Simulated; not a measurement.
# V_F in K2LiAlF6 (Fm-3m), charge −1

Wanted: the geometry of V_F at charge −1 in K2LiAlF6 (Fm-3m), and the states that it brings. We take a cell of 40 host atoms with 1 F taken out.

Method: plane-wave PAW DFT, PBEsol; relaxation and single points of a defect supercell at fixed charge in a uniform background.

### Step 1. Set-up

The cell holds 39 atoms: 8 K, 4 Li, 4 Al and 23 F. Cell: a = 7.835 Å, b = 7.835 Å, c = 7.835 Å, α = 90.0°, β = 90.0°, γ = 90.0°. It derives from K2LiAlF6 (space group Fm-3m). Nearest the centre at fractional (0.500, 0.233, 0.500): Al15 at 1.83 Å, Li12 at 2.09 Å, F23 at 2.58 Å, F19 at 2.58 Å, F25 at 2.58 Å, F38 at 2.58 Å, K1 at 2.77 Å, K7 at 2.77 Å. The cell carries charge −1.

The host's dielectric constants go in as inputs: 2.12 for the electrons alone, 7.86 with the ions, computed on the host (DFPT, PBEsol).

The cell's shortest repeat is 7.8 Å.

### Step 2. Geometry, PBEsol

The atoms start from small random displacements, which break the site symmetry. Forces are taken at one point at (¼, ¼, ¼). The cell holds 1 electron more than the neutral one, with a uniform background that keeps it neutral on the whole.

File qm1.relax/input.yaml:

```yaml
crystal:
  lattice:
    - [7.83536723, 0.0, 0.0]
    - [0.0, 7.83536723, 0.0]
    - [0.0, 0.0, 7.83536723]
  atoms:
    - { symbol: K, position: [0.25, 0.25, 0.75] }
    - { symbol: K, position: [0.25, 0.75, 0.25] }
    - { symbol: K, position: [0.75, 0.25, 0.25] }
    - { symbol: K, position: [0.75, 0.75, 0.75] }
    - { symbol: K, position: [0.25, 0.25, 0.25] }
    - { symbol: K, position: [0.25, 0.75, 0.75] }
    - { symbol: K, position: [0.75, 0.25, 0.75] }
    - { symbol: K, position: [0.75, 0.75, 0.25] }
    - { symbol: Li, position: [0.0, 0.0, 0.5] }
    - { symbol: Li, position: [0.0, 0.5, 0.0] }
    - { symbol: Li, position: [0.5, 0.0, 0.0] }
    - { symbol: Li, position: [0.5, 0.5, 0.5] }
    - { symbol: Al, position: [0.0, 0.0, 0.0] }
    - { symbol: Al, position: [0.0, 0.5, 0.5] }
    - { symbol: Al, position: [0.5, 0.0, 0.5] }
    - { symbol: Al, position: [0.5, 0.5, 0.0] }
    - { symbol: F, position: [0.23307996, 0.0, 0.0] }
    - { symbol: F, position: [0.23307996, 0.5, 0.5] }
    - { symbol: F, position: [0.73307996, 0.0, 0.5] }
    - { symbol: F, position: [0.73307996, 0.5, 0.0] }
    - { symbol: F, position: [0.0, 0.0, 0.23307996] }
    - { symbol: F, position: [0.0, 0.5, 0.73307996] }
    - { symbol: F, position: [0.5, 0.0, 0.73307996] }
    - { symbol: F, position: [0.5, 0.5, 0.23307996] }
    - { symbol: F, position: [0.26692004, 0.0, 0.5] }
    - { symbol: F, position: [0.26692004, 0.5, 0.0] }
    - { symbol: F, position: [0.76692004, 0.0, 0.0] }
    - { symbol: F, position: [0.76692004, 0.5, 0.5] }
    - { symbol: F, position: [0.0, 0.23307996, 0.0] }
    - { symbol: F, position: [0.0, 0.73307996, 0.5] }
    - { symbol: F, position: [0.5, 0.73307996, 0.0] }
    - { symbol: F, position: [0.0, 0.26692004, 0.5] }
    - { symbol: F, position: [0.0, 0.76692004, 0.0] }
    - { symbol: F, position: [0.5, 0.26692004, 0.0] }
    - { symbol: F, position: [0.5, 0.76692004, 0.5] }
    - { symbol: F, position: [0.0, 0.0, 0.76692004] }
    - { symbol: F, position: [0.0, 0.5, 0.26692004] }
    - { symbol: F, position: [0.5, 0.0, 0.26692004] }
    - { symbol: F, position: [0.5, 0.5, 0.76692004] }
  host:
    repeats: [1, 1, 1]
    atoms:
      - { symbol: K, position: [0.25, 0.25, 0.75] }
      - { symbol: K, position: [0.25, 0.75, 0.25] }
      # ... 38 more atoms of the perfect host
total_charge: -1
basis:
  ecutwfc: 420
  xc_grid: 2
hamiltonian:
  xc: pbesol
  pseudopotentials: { kind: paw, paw: { folder: soft_1 }, xc_functional: pbe }
kpoints:
  mp_grid: { grid: [1, 1, 1], shift: [0.25, 0.25, 0.25] }
scf:
  occupations: { method: fixed }
  max_iter: 100
output:
  forces: true
  charged_corrections:
    epsilon: 2.12
    static_epsilon: 7.86
    defect_position: [0.5, 0.23308, 0.5]
relax:
  f_tol: 0.02
  max_steps: 80
  random_displacement: { seed: 5274 }
checkpoint:
  write: "../qm1.relax.run"
  compress: false
  write_wavefunctions: true
  write_every: 100000
```

Command:

```sh
> dft run input.yaml --threads 8 --pin off --max-ram 15073MiB --backend cpu --events-out ev --progress --plain --runs-dir out
```

Numbers of over 12 decimals in the logs are rounded to 6 here.

The log of the run:

```text
[... repeated set-up lines and file paths are left out, and long positions are rounded to six places ...]
Engine: dft, aarch64-unknown-linux-gnu
Pseudopotentials: kind: paw
Pseudopotential: K, paw, valence charge 9, recommended cutoff 420 eV (normal), soft_1/K.paw
Pseudopotential: Li, paw, valence charge 3, recommended cutoff 420 eV (normal), soft_1/Li.paw
Pseudopotential: Al, paw, valence charge 3, recommended cutoff 420 eV (normal), soft_1/Al.paw
Pseudopotential: F, paw, valence charge 7, recommended cutoff 420 eV (normal), soft_1/F.paw
Functional definition: PBEsol
  exchange = pbesol_x
  correlation = pbesol_c
Crystal: 39 atoms, lattice volume = 481.037 Å³
Basis set: ecut = 420 eV, 9435 PW (Γ), exchange–correlation on 108×108×108 points (8 copies of the dense FFT grid, shifted against one another)
Bands: 168, of which v1, the nominal top of the filled ones, is band 129 counted from 1 (128 counted from 0)
Symmetry: 1 space group operations
k-points: 1
Non-local potential: K, projectors of the file, l = 0: 3, l = 1: 2, l = 2: 2
Non-local potential: Li, projectors of the file, l = 0: 3, l = 1: 2, l = 2: 1
Non-local potential: Al, projectors of the file, l = 0: 2, l = 1: 2, l = 2: 1
Non-local potential: F, projectors of the file, l = 0: 2, l = 1: 2, l = 2: 1
PAW form: soft (Blöchl's): semilocal exchange-correlation on the pseudo side does not see the compensation charge
PAW frozen core: K, regenerated for the run's functional, and the local potential with it (the file was generated under x = pbe(κ = 0.804, μ = 0.219515), c = pbe(β = 0.066725))
PAW frozen core: Al, regenerated for the run's functional, and the local potential with it (the file was generated under x = pbe(κ = 0.804, μ = 0.219515), c = pbe(β = 0.066725))
PAW frozen core: F, regenerated for the run's functional, and the local potential with it (the file was generated under x = pbe(κ = 0.804, μ = 0.219515), c = pbe(β = 0.066725))
PAW one-centre angular grid: K, 110 points (default); XC on 64 Gauss nodes
PAW one-centre angular grid: Li, 110 points (default); XC on 64 Gauss nodes
PAW one-centre angular grid: Al, 110 points (default); XC on 64 Gauss nodes
PAW one-centre angular grid: F, 110 points (default); XC on 64 Gauss nodes
Initial density: superposition of atomic densities (chi_scale 0.1, normalization cell, long waves kept (reshape's long-wave potential 0.23 eV rms))
Initial wavefunctions: pseudopotential atomic-orbital guess
Functional: x = pbesol(κ = 0.804, μ = 0.123457), c = pbesol(β = 0.046)
SCF iter   1: F=—  HF=-33524.622298 eV  |F-HF|=—  |Δ(HF+E_count)|=         —  Δρ=1.20e-1  dr2=7.64e1  ethr=3.10e-3  ⟨swp⟩=6.0  Hψ=565  notcnv=0  defer=37
preconditioner: auto → Resta (q_TF=auto, 2.459 Å⁻¹)  ε∞=3.6  [insulator: Δε(μ)=3.069 eV  Ē_g=16.034 eV  n_scr=122 (ndim 8)  ℏωp=25.9 eV  f_vac=0.000  ε∞_Penn≈3.6]
SCF iter   2: F=—  HF=-33501.865295 eV  |F-HF|=—  |Δ(HF+E_count)|=    2.28e1  Δρ=4.14e-2  dr2=1.18e1  ethr=3.10e-3  ⟨swp⟩=4.0  Hψ=313  notcnv=0  defer=35
SCF iter   3: F=—  HF=-33498.261366 eV  |F-HF|=—  |Δ(HF+E_count)|=    3.60e0  Δρ=1.67e-2  dr2=3.10e0  ethr=3.10e-3  ⟨swp⟩=3.0  Hψ=276  notcnv=0  defer=36
SCF iter   4: F=—  HF=-33497.073969 eV  |F-HF|=—  |Δ(HF+E_count)|=    1.19e0  Δρ=5.81e-3  dr2=1.63e-1  ethr=1.20e-3  ⟨swp⟩=4.0  Hψ=486  notcnv=0  defer=36
SCF iter   5: F=—  HF=-33497.051316 eV  |F-HF|=—  |Δ(HF+E_count)|=   2.27e-2  Δρ=2.54e-3  dr2=1.90e-2  ethr=6.31e-5  ⟨swp⟩=4.0  Hψ=249  notcnv=0  defer=37
SCF iter   6: F=—  HF=-33497.049351 eV  |F-HF|=—  |Δ(HF+E_count)|=   1.96e-3  Δρ=1.07e-3  dr2=3.79e-3  ethr=7.38e-6  ⟨swp⟩=3.0  Hψ=254  notcnv=0  defer=37
SCF iter   7: F=—  HF=-33497.048057 eV  |F-HF|=—  |Δ(HF+E_count)|=   1.29e-3  Δρ=2.81e-4  dr2=3.52e-4  ethr=1.47e-6  ⟨swp⟩=2.0  Hψ=265  notcnv=0  defer=37
SCF iter   8: F=—  HF=-33497.048063 eV  |F-HF|=—  |Δ(HF+E_count)|=   6.80e-6  Δρ=1.21e-4  dr2=4.73e-5  ethr=1.36e-7  ⟨swp⟩=2.0  Hψ=250  notcnv=0  defer=37
SCF iter   9: F=-33497.048054 eV  HF=-33497.048054 eV  |F-HF|=9.12e-8  |Δ(HF+E_count)|=   9.64e-6  Δρ=2.40e-5  dr2=2.47e-6  ethr=3.88e-9  ⟨swp⟩=4.0  Hψ=497  notcnv=0
SCF 1 converged in 9 iterations: F = -33497.048054 eV  dr2 = 2.47e-6
  greatest PAW one-centre occupation: 1.000 electrons in one spin orbital (limit 2), on the Li atom at site 10 (counted from 0), in its partial waves of l = 0
relax step   1: F+E_penalty+E_count = -33497.04805392 eV  Δ(F+E_penalty+E_count) = +0.000e0 eV  max|allowed force component| = 3.403e0 eV/Å  Δτ_max = 0.0000 Å  (9 SCF iters, dr2 threshold 1.00e-5 eV, accepted)
[... the SCF cycles and remarks between the steps are left out from here to the last step ...]
relax step   2: F+E_penalty+E_count = -33497.85236812 eV  Δ(F+E_penalty+E_count) = -8.043e-1 eV  max|allowed force component| = 2.043e0 eV/Å  Δτ_max = 0.1948 Å  (6 SCF iters, dr2 threshold 1.00e-4 eV, accepted)
relax step   3: F+E_penalty+E_count = -33498.40708655 eV  Δ(F+E_penalty+E_count) = -5.547e-1 eV  max|allowed force component| = 6.667e-1 eV/Å  Δτ_max = 0.2000 Å  (6 SCF iters, dr2 threshold 1.00e-4 eV, accepted)
relax step   4: F+E_penalty+E_count = -33498.43391934 eV  Δ(F+E_penalty+E_count) = -2.683e-2 eV  max|allowed force component| = 4.514e-1 eV/Å  Δτ_max = 0.1212 Å  (6 SCF iters, dr2 threshold 4.74e-5 eV, accepted)
relax step   5: F+E_penalty+E_count = -33498.51595450 eV  Δ(F+E_penalty+E_count) = -8.204e-2 eV  max|allowed force component| = 1.501e-1 eV/Å  Δτ_max = 0.0706 Å  (6 SCF iters, dr2 threshold 2.17e-5 eV, accepted)
relax step   6: F+E_penalty+E_count = -33498.52018555 eV  Δ(F+E_penalty+E_count) = -4.231e-3 eV  max|allowed force component| = 5.800e-2 eV/Å  Δτ_max = 0.0178 Å  (5 SCF iters, dr2 threshold 2.49e-6 eV, accepted)
relax step   7: F+E_penalty+E_count = -33498.52080577 eV  Δ(F+E_penalty+E_count) = -6.202e-4 eV  max|allowed force component| = 3.133e-2 eV/Å  Δτ_max = 0.0098 Å  (5 SCF iters, accepted)
relax step   8: F+E_penalty+E_count = -33498.52165362 eV  Δ(F+E_penalty+E_count) = -8.479e-4 eV  max|allowed force component| = 3.137e-2 eV/Å  Δτ_max = 0.0234 Å  (6 SCF iters, accepted)
relax step   9: F+E_penalty+E_count = -33498.52445129 eV  Δ(F+E_penalty+E_count) = -2.798e-3 eV  max|allowed force component| = 6.566e-2 eV/Å  Δτ_max = 0.1367 Å  (8 SCF iters, accepted)
relax step  10: F+E_penalty+E_count = -33498.52543352 eV  Δ(F+E_penalty+E_count) = -9.822e-4 eV  max|allowed force component| = 6.278e-2 eV/Å  Δτ_max = 0.0514 Å  (5 SCF iters, dr2 threshold 4.31e-6 eV, accepted)
[...]
SCF iter   4: F=—  HF=-33498.528801 eV  |F-HF|=—  |Δ(HF+E_count)|=   2.59e-5  Δρ=7.19e-5  dr2=1.87e-5  ethr=5.00e-8  ⟨swp⟩=2.0  Hψ=262  notcnv=0  defer=34
SCF iter   5: F=—  HF=-33498.527036 eV  |F-HF|=—  |Δ(HF+E_count)|=   1.76e-3  Δρ=2.06e-5  dr2=1.82e-6  ethr=7.25e-9  ⟨swp⟩=2.0  Hψ=263  notcnv=0  defer=34
SCF iter   6: F=—  HF=-33498.527037 eV  |F-HF|=—  |Δ(HF+E_count)|=   1.13e-6  Δρ=1.24e-5  dr2=4.64e-7  ethr=7.07e-10  ⟨swp⟩=2.0  Hψ=263  notcnv=0  defer=34
SCF iter   7: F=-33498.527037 eV  HF=-33498.527037 eV  |F-HF|=1.96e-8  |Δ(HF+E_count)|=   7.72e-9  Δρ=4.28e-6  dr2=5.20e-8  ethr=3.88e-11  ⟨swp⟩=2.0  Hψ=563  notcnv=0
SCF 12 converged in 7 iterations: F = -33498.527037 eV  dr2 = 5.20e-8
relax step  12: F+E_penalty+E_count = -33498.52703715 eV  Δ(F+E_penalty+E_count) = -1.604e-3 eV  max|allowed force component| = 4.453e-3 eV/Å  Δτ_max = 0.0181 Å  (7 SCF iters, accepted)
NSCF: frozen V_eff on 1 k-points
the band table was solved once a step of the walk had ended and its energy, with any forces and stress, was formed, with the checks that follow a solve (804 applications of the Hamiltonian). They found nothing against the state; [...]
SCF converged after 7 iterations
Free energy (F): -33498.527037 eV
Harris-Foulkes:  -33498.527037 eV  (|F-HF|=1.96e-8)
Internal energy: -33498.527037 eV  (E = F + TS)
E sigma→0 (E₀):  -33498.527037 eV
Fermi energy:    7.566954 eV
--- Per-component energies (eV) ---
  E_band       = -1737.523807
  E_kinetic    = 6788.587848
  E_local      = -17511.167465  (includes V_loc(G=0)·N_el)
  E_nonlocal   = 2081.334073
  E_hartree    = 6331.786483
  E_xc         = -3028.076138
  E_vxc        = -3766.254047  (∫ρ·V_xc dr)
  E_paw        = -12573.363008  (= ΣΔE_a)
  E_vpaw       = -1993.611230  (= ΣTr[D̂ρ^β])
  E_aug_tail   = 0.017047  (compensation charges beyond the density's cutoff)
  E_ewald      = -15589.561697
  E_core_change = 1.915820  (= ΣΔE_core)
  E_smearing   = -0.000000  (= −TS)
  E_closure    = 0.000000  (closes the sum)
  E_deformation_potential = -14.363762  (in the stress; not in F)
  Σ components = -33498.527037   (vs F -33498.527037, Δ=0.00e0)
--- Forces (eV/Å), atoms counted from 1 ---
  atom   1  K      0.00424021    -0.00112089    -0.00389184
  atom   2  K      0.00028345     0.00050680     0.00058347
  atom   3  K     -0.00416918    -0.00180211     0.00443394
  atom   4  K      0.00026901     0.00048427    -0.00007240
  atom   5  K      0.00412664     0.00023298     0.00252363
  atom   6  K      0.00010683     0.00020950    -0.00061644
  atom   7  K     -0.00420471    -0.00063222    -0.00445320
  atom   8  K     -0.00130833    -0.00007255    -0.00041193
  atom   9  Li     0.00212486    -0.00224013    -0.00053205
  atom  10  Li     0.00061061    -0.00008043     0.00032370
  atom  11  Li     0.00006423    -0.00168670     0.00076841
  atom  12  Li     0.00037417    -0.00192815     0.00083048
  atom  13  Al    -0.00003137     0.00398801    -0.00046250
  atom  14  Al     0.00074591     0.00250859    -0.00079733
  atom  15  Al    -0.00267957     0.00192664    -0.00128725
  atom  16  Al    -0.00070088     0.00248912     0.00026579
  atom  17  F     -0.00262711    -0.00244752     0.00060663
  atom  18  F     -0.00402198     0.00193656     0.00070660
  atom  19  F      0.00393005    -0.00173870     0.00068661
  atom  20  F      0.00189160     0.00135671    -0.00048695
  atom  21  F      0.00015797    -0.00338037    -0.00163270
  atom  22  F      0.00048683     0.00165406     0.00244521
  atom  23  F      0.00068452    -0.00218992     0.00299989
  atom  24  F     -0.00048521     0.00215649    -0.00409858
  atom  25  F     -0.00278105    -0.00100900     0.00042876
  atom  26  F     -0.00220709     0.00186877    -0.00003437
  atom  27  F      0.00161361    -0.00330607    -0.00026828
  atom  28  F      0.00399916     0.00205780    -0.00005118
  atom  29  F      0.00050189    -0.00380363     0.00021348
  atom  30  F     -0.00133236    -0.00065942     0.00035971
  atom  31  F     -0.00002046    -0.00026313    -0.00082229
  atom  32  F     -0.00044576    -0.00130450    -0.00004560
  atom  33  F      0.00033404     0.00441820     0.00021564
  atom  34  F     -0.00029552    -0.00180712    -0.00011102
  atom  35  F      0.00016536     0.00296170     0.00064198
  atom  36  F     -0.00053546    -0.00276023     0.00288824
  atom  37  F      0.00008112     0.00192901    -0.00164715
  atom  38  F      0.00057995    -0.00089624    -0.00306719
  atom  39  F      0.00047170     0.00240624     0.00287826
  max |Σ_I F_I| component: 3.76e-5 eV/Å
--- Charged-cell corrections in eV (Makov–Payne, q = -1.000 e, ε = 7.860) ---
  F (periodic)     = -33498.527037  (uncorrected; the corrections below are reported, never added to it)
  E_corr1          = +0.331699  (monopole, q²α_M/2εL)
  F Makov-Payne    = -33498.195338  (F + E_corr1; no measured alignment; for a localised charge, not one spread in a band: unchecked)
  no potential alignment in this run, which stands beside a crystal: run the host's input off dft write-host-input, and read the two finished runs by dft place-levels (neither reads a slab, a wire or a sheet, whose cell leaves a vacuum)
--- Band table (eV) ---
  k-point 0: bands = ["-39.0097", "-38.7920", "-38.4537", "-38.4534", [... 160 left out ...] "14.9594", "14.9794", "15.0610", "15.1262"]
--- Relaxed structure (12 steps of the walk, 11 accepted, 0 SCFs on fresh bases) ---
  F+E_penalty+E_count = -33498.52703715 eV   max|allowed force component| = 4.453e-3 eV/Å
  atoms:
    - { symbol: K, position: [0.248638, 0.245946, 0.751171] }
    - { symbol: K, position: [0.258341, 0.755566, 0.258006] }
    - { symbol: K, position: [0.751534, 0.245955, 0.248247] }
    - { symbol: K, position: [0.741903, 0.755683, 0.741609] }
    - { symbol: K, position: [0.248470, 0.246435, 0.248227] }
    - { symbol: K, position: [0.258156, 0.755393, 0.741515] }
    - { symbol: K, position: [0.751545, 0.246010, 0.751256] }
    - { symbol: K, position: [0.741920, 0.755435, 0.257820] }
    - { symbol: Li, position: [0.000113, -0.000950, 0.499731] }
    - { symbol: Li, position: [-3.129782048905808e-5, 0.506657, -0.000345] }
    - { symbol: Li, position: [0.499977, -0.001000, -0.000174] }
    - { symbol: Li, position: [0.500491, 0.463426, 0.500034] }
    - { symbol: Al, position: [0.000134, -0.003645, -0.000243] }
    - { symbol: Al, position: [-1.6321051430117308e-5, 0.500310, 0.499760] }
    - { symbol: Al, position: [0.500048, 0.035894, 0.499674] }
    - { symbol: Al, position: [0.500108, 0.500309, -0.000294] }
    - { symbol: F, position: [0.231369, -0.002677, -0.000228] }
    - { symbol: F, position: [0.233177, 0.501101, 0.499730] }
    - { symbol: F, position: [0.752231, -0.003335, 0.499717] }
    - { symbol: F, position: [0.733687, 0.500400, -0.000332] }
    - { symbol: F, position: [0.000160, -0.002619, 0.230986] }
    - { symbol: F, position: [-3.641363488914789e-5, 0.500400, 0.733327] }
    - { symbol: F, position: [0.500063, -0.003315, 0.751916] }
    - { symbol: F, position: [0.500149, 0.501114, 0.232899] }
    - { symbol: F, position: [0.247936, -0.003233, 0.499765] }
    - { symbol: F, position: [0.266528, 0.500385, -0.000301] }
    - { symbol: F, position: [0.768895, -0.002685, -0.000242] }
    - { symbol: F, position: [0.766797, 0.501319, 0.499812] }
    - { symbol: F, position: [7.251210356188909e-5, 0.230910, -0.000329] }
    - { symbol: F, position: [7.566773588024377e-6, 0.730867, 0.499714] }
    - { symbol: F, position: [0.500089, 0.730864, -0.000307] }
    - { symbol: F, position: [-6.034048647297638e-5, 0.269574, 0.499766] }
    - { symbol: F, position: [9.589277620431999e-5, 0.763354, -0.000244] }
    - { symbol: F, position: [0.500106, 0.269581, -0.000335] }
    - { symbol: F, position: [0.500111, 0.791725, 0.499766] }
    - { symbol: F, position: [0.000123, -0.002721, 0.768505] }
    - { symbol: F, position: [-6.297300494381393e-5, 0.500365, 0.266175] }
    - { symbol: F, position: [0.500103, -0.003251, 0.247608] }
    - { symbol: F, position: [0.500117, 0.501293, 0.766527] }
```

Elapsed: 37 s, on 8 threads of Arm Neoverse N1, shared host; peak memory 0.8 GiB; 4 min of CPU time.

The steps of the relaxation:

```
step  energy less that of the first step (eV)  largest force component (eV/Å)
   1                                   0.0000                          3.4026
   2                                  -0.8043                          2.0426
   3                                  -1.3590                          0.6667
   4                                  -1.3859                          0.4514
   5                                  -1.4679                          0.1501
   6                                  -1.4721                          0.0580
   7                                  -1.4728                          0.0313
   8                                  -1.4736                          0.0314
   9                                  -1.4764                          0.0657
  10                                  -1.4774                          0.0628
  11                                  -1.4758                          0.1264
  12                                  -1.4790                          0.0045
```

Relaxation step 11 was tried and not accepted.

The atoms that moved most (Å, from the sites as typed, ahead of the random displacement, the mean shift of all atoms taken out):

```
atom      dx      dy      dz  length
Li12   0.003  -0.289   0.002   0.289
Al15   0.000   0.279  -0.001   0.279
 F35   0.000   0.192   0.000   0.192
 F23   0.000  -0.028   0.150   0.152
 F19   0.149  -0.028   0.000   0.152
 F25  -0.149  -0.027   0.000   0.152
 F38   0.000  -0.027  -0.149   0.152
  K2   0.065   0.042   0.065   0.101
```

Final coordinates:

```xyz
39
Lattice="7.8354 0.0000 0.0000 0.0000 7.8354 0.0000 0.0000 0.0000 7.8354" Properties=species:S:1:pos:R:3 pbc="T T T"
K     1.9482    1.9271    5.8857
K     2.0242    5.9201    2.0216
K     5.8885    1.9271    1.9451
K     5.8131    5.9211    5.8108
K     1.9469    1.9309    1.9450
K     2.0227    5.9188    5.8100
K     5.8886    1.9276    5.8864
K     5.8132    5.9191    2.0201
Li    0.0009   -0.0074    3.9156
Li   -0.0002    3.9698   -0.0027
Li    3.9175   -0.0078   -0.0014
Li    3.9215    3.6311    3.9179
Al    0.0011   -0.0286   -0.0019
Al   -0.0001    3.9201    3.9158
Al    3.9181    0.2812    3.9151
Al    3.9185    3.9201   -0.0023
F     1.8129   -0.0210   -0.0018
F     1.8270    3.9263    3.9156
F     5.8940   -0.0261    3.9155
F     5.7487    3.9208   -0.0026
F     0.0013   -0.0205    1.8099
F    -0.0003    3.9208    5.7459
F     3.9182   -0.0260    5.8915
F     3.9189    3.9264    1.8248
F     1.9427   -0.0253    3.9158
F     2.0883    3.9207   -0.0024
F     6.0246   -0.0210   -0.0019
F     6.0081    3.9280    3.9162
F     0.0006    1.8093   -0.0026
F     0.0001    5.7266    3.9154
F     3.9184    5.7266   -0.0024
F    -0.0005    2.1122    3.9158
F     0.0008    5.9812   -0.0019
F     3.9185    2.1123   -0.0026
F     3.9186    6.2035    3.9159
F     0.0010   -0.0213    6.0215
F    -0.0005    3.9205    2.0856
F     3.9185   -0.0255    1.9401
F     3.9186    3.9278    6.0060
```

The largest force component ends at 0.0045 eV/Å, within the tolerance of 0.02 eV/Å. The energy fell by 1.48 eV, counted from the randomly displaced start.

Neighbours of the ideal centre at the end:

```
atom  distance (Å)
Al15         1.545
Li12         1.805
 F23         2.707
 F25         2.707
 F19         2.709
 F38         2.709
  K1         2.786
  K7         2.788
  K3         2.790
  K5         2.790
```

[end of part 1 of 2]

[Logs are printed without paths, hosts, clocks, repeated set-up lines and the standing remarks that a program may print on its own settings, such as how far it seeks lower states.]

[Hosts, paths, dates, database ids (printed as entryN), source tags and the programs' standing remarks are cut or masked in the printed files.]

[A defect's name tells the site on which it was built; relaxed atoms can leave that site.]

[For some hosts the program warned that the k-mesh of the response run may be too coarse for force constants and the static dielectric constant; such warnings are not shown here.]
